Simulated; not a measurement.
# GaN (P6_3mc): F_i (void), q = 0, part 2 of 2

How does the lattice of GaN (P6_3mc) respond to F_i (void) at charge 0, and which states lie at the filling edge? The model is a cell of 72 host atoms with 1 F put in.

Plane-wave PAW DFT, r2SCAN; relaxation and single points of a defect supercell.

So far: Starting point; Relaxation, r2SCAN.

## Step 3: Single point on the relaxed structure

Level of this step: plane-wave PAW DFT, r2SCAN; single point of a neutral defect supercell on the structure relaxed with r2SCAN; PAW set soft_1.

The relaxed structure is kept and the sampling changed to a 2×2×2 shifted mesh. This run also reports how far each state near the gap is spread, and the spin density at the nuclei.

The sampling is now a 2×2×2 shifted mesh.

File q0_M1.point/input.yaml:

```yaml
crystal:
  checkpoint: "../q0_M1.relax.run"
  host: checkpoint
basis:
  ecutwfc: 500
  xc_grid: 2
hamiltonian:
  xc: r2scan
  pseudopotentials: { kind: paw, paw: { folder: soft_1 } }
kpoints:
  mp_grid: { grid: [2, 2, 2], shift: [0.5, 0.5, 0.5] }
magnetization:
  spin_polarized: true
  initial_magnetization: 1
  spin_locking: { lock_magnetization: hard }
scf:
  occupations: { method: fermi_dirac, width: 0.01 }
  max_iter: 100
output:
  forces: true
  eigenvalues: true
  charged_corrections:
    epsilon: [5.83, 5.83, 6.02]
    static_epsilon: [10.1, 10.1, 11.19]
    defect_position: [0.666667, 0.666667, 0.09375]
  eigenstates: { localisation: true }
  populations: true
  efg: {}
  band_densities: [{ bands: [v1, v1] }, { bands: [c1, c1] }]
  write_density: true
  write_potential: true
  volumetric_format: npy
checkpoint:
  read: "../q0_M1.relax.run"
  write: "../q0_M1.point.run"
  compress: false
  write_wavefunctions: false
  write_every: 100000
```

Started as:

```console
$ dft run input.yaml --threads 4 --pin off --max-ram 15073MiB --backend cpu --events-out ev --progress --plain --runs-dir out
```

Numbers of over 12 decimals in the logs are rounded to 6 here.

Output:

```text
[...]
crystal.checkpoint: the structure is that of <dir>, a `relax` run, at its step 6: its result, under r2scan at a charge of 0 e; 73 atoms read, 0 with a starting moment; crystal.structure_sha256 for this input is
[...]
Crystal: 73 atoms, lattice volume = 818.845 Å³
Basis set: ecut = 500 eV, 20899 PW (Γ), exchange–correlation on 144×144×160 points (8 copies of the dense FFT grid, shifted against one another)
Bands: 401, of which v1, the nominal top of the filled ones, is band 328 counted from 1 (327 counted from 0)
Symmetry: 1 space group operations
[...]
k-points: 4 of 8 (time reversal used)
[...]
Stability of the state it starts from, as read at its close in the collinear treatment: not read, because the mixer in use, unlike msr1, does not test its closes by its own steps (another_mixer); its run was given moments
Starting moments: Σ|m| = 1 μB on 73 of 73 sites; this step starts from the density that it was given
[...]
SCF iter  11: F=-151155.646638 eV  HF=-151155.646638 eV  |F-HF|=1.81e-8  |Δ(HF+E_count)|=   7.71e-8  Δρ=1.33e-6 (↑1.33e-6 ↓1.32e-6)  dr2=2.88e-8  dr2_τ=3.00e-10  dr2_m=3.91e-10  M=1.000 μB ∫|m|=1.229 μB  ethr=1.53e-11  ⟨swp⟩=6.0  Hψ=16187  notcnv=0
SCF 1 converged in 11 iterations: F = -151155.646638 eV  dr2 = 2.88e-8
[...]
this state was not tested for a lower state beside it, because the mixer in use, unlike msr1, does not test its closes by its own steps (another_mixer; see scf.mixing.algorithm and scf.lower_state_search)
SCF converged after 11 iterations
Magnetization: 1.0000 μB (328.0000 up, 327.0000 down)
Absolute magnetization: 1.2293 μB (∫|ρ↑−ρ↓|, with the PAW one-centre terms)
[...]
Per-site moments (μB) at R_I (Å): [(0.000774391, 0.802292), (0.000605795, 0.798243), (0.015881, 0.801559), [... 70 left out ...]
Free energy (F): -151155.646638 eV
[...]
Internal energy: -151155.644083 eV  (E = F + TS)
E sigma→0 (E₀):  -151155.645361 eV
Entropy (-TS):   -0.002555 eV (-0.035 meV/atom)
Fermi energy:    9.401091 (↑ 11.113865, ↓ 9.376004) eV
[...]
--- Forces (eV/Å), atoms counted from 1 ---
  atom   1  Ga    -0.04875627     0.02211973    -0.03088035
  atom   2  Ga     0.01845482    -0.02574884    -0.00195678
  [... 30 atoms left out ...]
  atom  33  Ga    -0.01831543     0.06860317    -0.07000157
  [... 2 atoms left out ...]
  atom  36  N      0.10187894    -0.00011039     0.03837576
  [... 1 atom left out ...]
  atom  38  Ga     0.09651446     0.18419922    -0.09567085
  [... 2 atoms left out ...]
  atom  41  Ga    -0.09783622     0.04640355    -0.07107602
  [... 18 atoms left out ...]
  atom  60  N      0.21049520    -0.11519161     0.14895722
  [... 1 atom left out ...]
  atom  62  Ga     0.03771625     0.00438096     0.12890052
  [... 2 atoms left out ...]
  atom  65  Ga    -0.10108820    -0.03272215    -0.06122483
  [... 2 atoms left out ...]
  atom  68  N      0.06179820    -0.08771496     0.03383362
  [... 1 atom left out ...]
  atom  70  Ga    -0.08797260    -0.13770890    -0.08035710
  [... 2 atoms left out ...]
  atom  73  F      0.05075037    -0.02910264     0.03017801
  max |Σ_I F_I| component: 2.29e-3 eV/Å
--- PAW observables at the nuclei: V_zz in 10²¹ V/m², potentials from the cell's mean, atoms counted from 1 ---
  [... 64 lines on atoms farther from the defect left out ...]
  atom  33  Ga V_zz =    -1.953897   η = 0.9190   by run symmetry: allowed
            electrostatic potential = -4135.296638 V   contact ρ = 191345.541512 e/Å³   contact ρ_s (e/Å³): all electrons -0.241082, valence -0.237430
  [... 4 lines on atoms farther from the defect left out ...]
  atom  36  N  V_zz =    -1.471464   η = 0.2079   by run symmetry: allowed
[...]
atom  38  Ga V_zz =    -2.167102   η = 0.2022   by run symmetry: allowed
[...]
atom  41  Ga V_zz =    -2.307733   η = 0.6989   by run symmetry: allowed
[...]
atom  60  N  V_zz =    -1.522658   η = 0.3567   by run symmetry: allowed
[...]
atom  62  Ga V_zz =    -1.794570   η = 0.9052   by run symmetry: allowed
[...]
atom  65  Ga V_zz =    +1.922130   η = 0.9672   by run symmetry: allowed
[...]
atom  68  N  V_zz =    -1.466850   η = 0.2201   by run symmetry: allowed
[...]
atom  70  Ga V_zz =    -2.055975   η = 0.2553   by run symmetry: allowed
[...]
atom  73  F  V_zz =    -3.466661   η = 0.1676   by run symmetry: allowed
[...]
--- Band table (eV; the first three rows and the last of 8) ---
[...]
[... further k-points left out ...]
--- Löwdin populations: 73 sites ---
  site symbol       q [e]    m [muB]
     0     Ga     12.1479    -0.0046
     1     Ga     12.1470    -0.0036
  [... 30 atoms left out ...]
    32     Ga     12.1449    -0.0053
  [... 2 atoms left out ...]
    35      N      5.7963     0.0441
  [... 1 atom left out ...]
    37     Ga     12.0972    -0.0059
  [... 2 atoms left out ...]
    40     Ga     12.1423    -0.0050
  [... 18 atoms left out ...]
    59      N      5.7931     0.0495
  [... 1 atom left out ...]
    61     Ga     12.0967    -0.0060
  [... 2 atoms left out ...]
    64     Ga     12.1452    -0.0053
  [... 2 atoms left out ...]
    67      N      5.7962     0.0443
  [... 1 atom left out ...]
    69     Ga     12.0972    -0.0060
  [... 2 atoms left out ...]
    72      F      7.4546     0.0073
  spilling = 0.001763 (of n_electrons = 655.000000)
--- Band densities, each state counted as filled ---
  window                                       electrons  max residual (eV)  cut levels
  bands: [v1, v1]                    1.000000 + 1.000000             1.3e-4           0
  bands: [c1, c1]                    1.000000 + 1.000000             1.4e-4           0
```

Run time: 4.2 min. Hardware: 4 threads of Intel Xeon Platinum 8559C (Emerald Rapids), shared host; peak memory 8.2 GiB; 15 min of CPU time.

In the SCF lines HF is the Harris–Foulkes energy and dr2 the Hartree energy of the density residual, in eV; the loop may stop once dr2 is under the threshold and the program's other checks hold. Hψ counts applications of the Hamiltonian.

Under r2SCAN at a 2×2×2 shifted mesh the largest force component on this structure is 0.21 eV/Å, so it isn't at rest in these settings.

States next to the filling edge at the first k-point, on the run's own zero (eigenstates.tsv). The participation number counts the atoms that a state is spread over, of 73; bands count from 0.

| spin | band | energy (eV) | occupation | participation | largest share on | share |
| --- | --- | --- | --- | --- | --- | --- |
| down | 322 | 8.979 | 1.00 | 40.8 | N63 | 0.06 |
| down | 323 | 9.028 | 1.00 | 46.4 | N36 | 0.04 |
| down | 324 | 9.073 | 1.00 | 38.8 | N47 | 0.06 |
| down | 325 | 9.093 | 1.00 | 26.8 | N39 | 0.11 |
| down | 326 | 9.268 | 1.00 | 42.1 | N71 | 0.06 |
| down | 327 | 9.351 | 0.92 | 33.5 | N47 | 0.10 |
| down | 328 | 13.457 | 0.00 | 69.1 | N20 | 0.02 |
| down | 329 | 14.243 | 0.00 | 60.5 | N19 | 0.03 |
| down | 330 | 14.263 | 0.00 | 60.6 | N43 | 0.03 |
| down | 331 | 14.530 | 0.00 | 65.8 | Ga2 | 0.03 |
| down | 332 | 14.569 | 0.00 | 69.1 | Ga58 | 0.02 |
| up | 322 | 8.933 | 1.00 | 41.3 | N63 | 0.06 |
| up | 323 | 8.980 | 1.00 | 47.2 | N36 | 0.04 |
| up | 324 | 9.019 | 1.00 | 38.3 | N47 | 0.06 |
| up | 325 | 9.033 | 1.00 | 31.8 | N68 | 0.08 |
| up | 326 | 9.216 | 1.00 | 43.3 | N71 | 0.05 |
| up | 327 | 9.295 | 1.00 | 36.5 | N47 | 0.09 |
| up | 328 | 13.425 | 0.00 | 69.2 | N20 | 0.02 |
| up | 329 | 14.216 | 0.00 | 60.4 | N19 | 0.03 |
| up | 330 | 14.235 | 0.00 | 60.6 | N43 | 0.03 |
| up | 331 | 14.518 | 0.00 | 64.3 | Ga2 | 0.03 |
| up | 332 | 14.559 | 0.00 | 68.5 | Ga58 | 0.02 |

Löwdin populations of the atoms near the centre, and their excess over far atoms of the same element, which can also hold differences between inequivalent host sites (the log counts sites from 0):

| atom | distance from the centre (Å) | electrons | excess |
| --- | --- | --- | --- |
| F73 | 0.22 | 7.455 | - |
| Ga62 | 2.06 | 12.097 | -0.050 |
| Ga38 | 2.07 | 12.097 | -0.049 |
| Ga70 | 2.07 | 12.097 | -0.049 |
| N60 | 2.18 | 5.793 | -0.021 |
| N36 | 2.20 | 5.796 | -0.017 |
| N68 | 2.21 | 5.796 | -0.018 |
| Ga41 | 2.43 | 12.142 | -0.004 |

The largest moments in the atoms' spheres: N47 0.04, N39 0.04, N71 0.04, N60 0.04, N68 0.03, N36 0.03 μB.

Isotropic hyperfine couplings from the contact spin densities (Fermi contact term with core polarisation, no dipolar part), the largest:

| atom | isotope | distance from the centre (Å) | contact spin density (e/Å³) | A (MHz) |
| --- | --- | --- | --- | --- |
| Ga62 | 69Ga | 2.06 | -0.312 | -49.8 |
| Ga70 | 69Ga | 2.07 | -0.289 | -46.1 |
| Ga38 | 69Ga | 2.07 | -0.289 | -46.0 |
| Ga30 | 69Ga | 3.81 | -0.268 | -42.8 |
| Ga22 | 69Ga | 3.82 | -0.267 | -42.5 |
| Ga46 | 69Ga | 3.82 | -0.255 | -40.7 |
| Ga41 | 69Ga | 2.43 | -0.249 | -39.7 |
| Ga65 | 69Ga | 2.44 | -0.241 | -38.5 |
| Ga33 | 69Ga | 2.43 | -0.241 | -38.4 |
| Ga49 | 69Ga | 4.07 | -0.229 | -36.5 |

Spin density in the ac plane at fractional y = 0.667, through the centre, with atoms of F within 0.45 Å of it.

Ten even steps from '0' (-0.06 × 1e-2 e/Å³) to '9' (1.73 × 1e-2 e/Å³), each cell a mean:
```
000110000000111000000111000
000111000000121000000121000
000000000000110000000011000
000000000000000000000000000
000000000000000000000000000
000000000000000000000000000
000000000000011000000011000
000011000000011000000011000
000000000000000000000000000
000000000000000000000000000
000000000000000000000000000
000000000000000000000000000
000000000000010000000000000
000010000000010000000010000
000000000000000000000000000
000000000000000000000000000
000000000000000000000000000
000000000000000000000000000
000011000000111000000011000
000011000000121000000011100
000000000000010001210011000
000000000000000004930000000
000000000000000016720000000
000000000000000001100000000
```
Columns run along a (9.5 Å), rows up along c (10.4 Å). Atoms in or near the plane, at fractional coordinates: F at (0.67, 0.07).

Valence density in the ac plane at fractional y = 0.667, through the centre, with atoms of F within 0.45 Å of it. It is the smooth field of the valence electrons, not physical close to the nuclei.

Ten steps, logarithmic in the rise over the least value, from '0' (0 e/Å³) to '9' (10 e/Å³), each cell a mean:
```
012344310012343222212343310
002343210012333210001333210
001222110001222100001222210
000121100001121100000121100
001122100001122100001122100
001333210001233210001233210
012344310012344310012344310
002343210002343210002343210
001222210001232210001232210
000121100000121100000121100
001222100001122100001122100
001333210001333210001333210
012344310012344310012344310
002343210012343210002343210
001232210001222110001222110
000121100000121100000121100
001122100001222100001222100
001333210012333210001233210
012344310012343210012344310
002343210012333212212233210
001222110001222235642222110
000121100000111369974211100
001222100001122369984222100
001333210001233246653333210
```
Columns run along a (9.5 Å), rows up along c (10.4 Å). Atoms in or near the plane, at fractional coordinates: F at (0.67, 0.07).

Electrostatic potential energy in the ac plane at fractional y = 0.667, through the centre, with atoms of F within 0.45 Å of it. With pseudopotentials it is smooth inside the atoms' cores, unlike the true potential.

Ten even steps from '0' (1 eV) to '9' (14 eV), each cell a mean:
```
987311589997412589987301589
998756799998766899998756799
999888999999988999999888999
999878899999888899999888899
987544688987644688987644688
886301478886301478886301478
987411589987301589987411578
998756799998655799998755789
999888999999888999999888999
998877899998878899998878899
887534678887534688987534688
886200478886201478886200478
987311589987301589987301589
998756799998656799998656799
999888999999888999999888999
998878899999878899998878899
987534688987534678887544689
886200478986300478886201478
987301589997411578987312589
998755799998756799998756899
999888999999888984369888999
998877899999877830006878899
987534688987534620005534689
886200478886300463246200478
```
Columns run along a (9.5 Å; values clipped at the 3rd and 97th percentile), rows up along c (10.4 Å). Atoms in or near the plane, at fractional coordinates: F at (0.67, 0.07).

From the caveats of place-levels on the r2SCAN run of this state at a 2×2×2 shifted mesh, each cut to its opening words:

- charge 0 (1 μB): its displacements don't fall off away from the defect: farther atoms stand 0.02 Å off the host's places
- charge 0 (1 μB): its moments are held at its close (magnetization.spin_locking), by a field of 0.025 eV a Bohr magneton, and its energy and levels are of the state that this [...]
- charge 0 (1 μB): flagged: stability check not made

## Step 4: Results

| Property | Result |
| --- | --- |
| charge | 0 |
| total moment | 1.00 μB, locked in the input |
| energy gained in the first finished relaxation of this state as set up | 2.71 eV, from the start as set up |
| largest displacement from the places given at the start | 0.22 Å |
| neighbours of F73 | Ga 1.97, Ga 1.97, Ga 1.98, N 2.30, N 2.31, N 2.31 Å |
| states at the filling edge | filled in part |
| largest moment in an atom's sphere | 0.04 μB on N47; 2 others come within a tenth of that |

**Reading.** At charge 0 the cell relaxes by 2.71 eV from its start (a figure that depends in part on that start) in its first finished relaxation; after the last one (r2SCAN) atoms stand up to 0.22 Å from the places given at the start. place-levels (r2SCAN) holds charge 0 at 1 μB, and puts (0/−1) at 0.06 eV above the valence top, with a gap of 2.35 eV. The energy fell by 2.714 eV from the randomly displaced start; against the sites as typed, F73 ends farthest off, by 0.22 Å, once the mean shift is taken out. Under r2SCAN at a 2×2×2 shifted mesh, some levels at the filling edge are filled in part, under a smearing of 0.01 eV. Under r2SCAN the spin or a carrier reads as spread out; as far as it is, those hyperfine couplings shrink as the cell grows and aren't those of a centre alone. What this leaves open: r2SCAN makes the gap too small and tends to spread out bound carriers; force components of up to 0.21 eV/Å remain in a run at the final settings.

[Logs are printed without paths, hosts, clocks, repeated set-up lines and the standing remarks that a program may print on its own settings, such as how far it seeks lower states.]

[Hosts, paths, dates, database ids (printed as entryN), source tags and the programs' standing remarks are cut or masked in the printed files.]

[A defect's name tells the site on which it was built; relaxed atoms can leave that site.]

[For some hosts the program warned that the k-mesh of the response run may be too coarse for force constants and the static dielectric constant; such warnings are not shown here.]
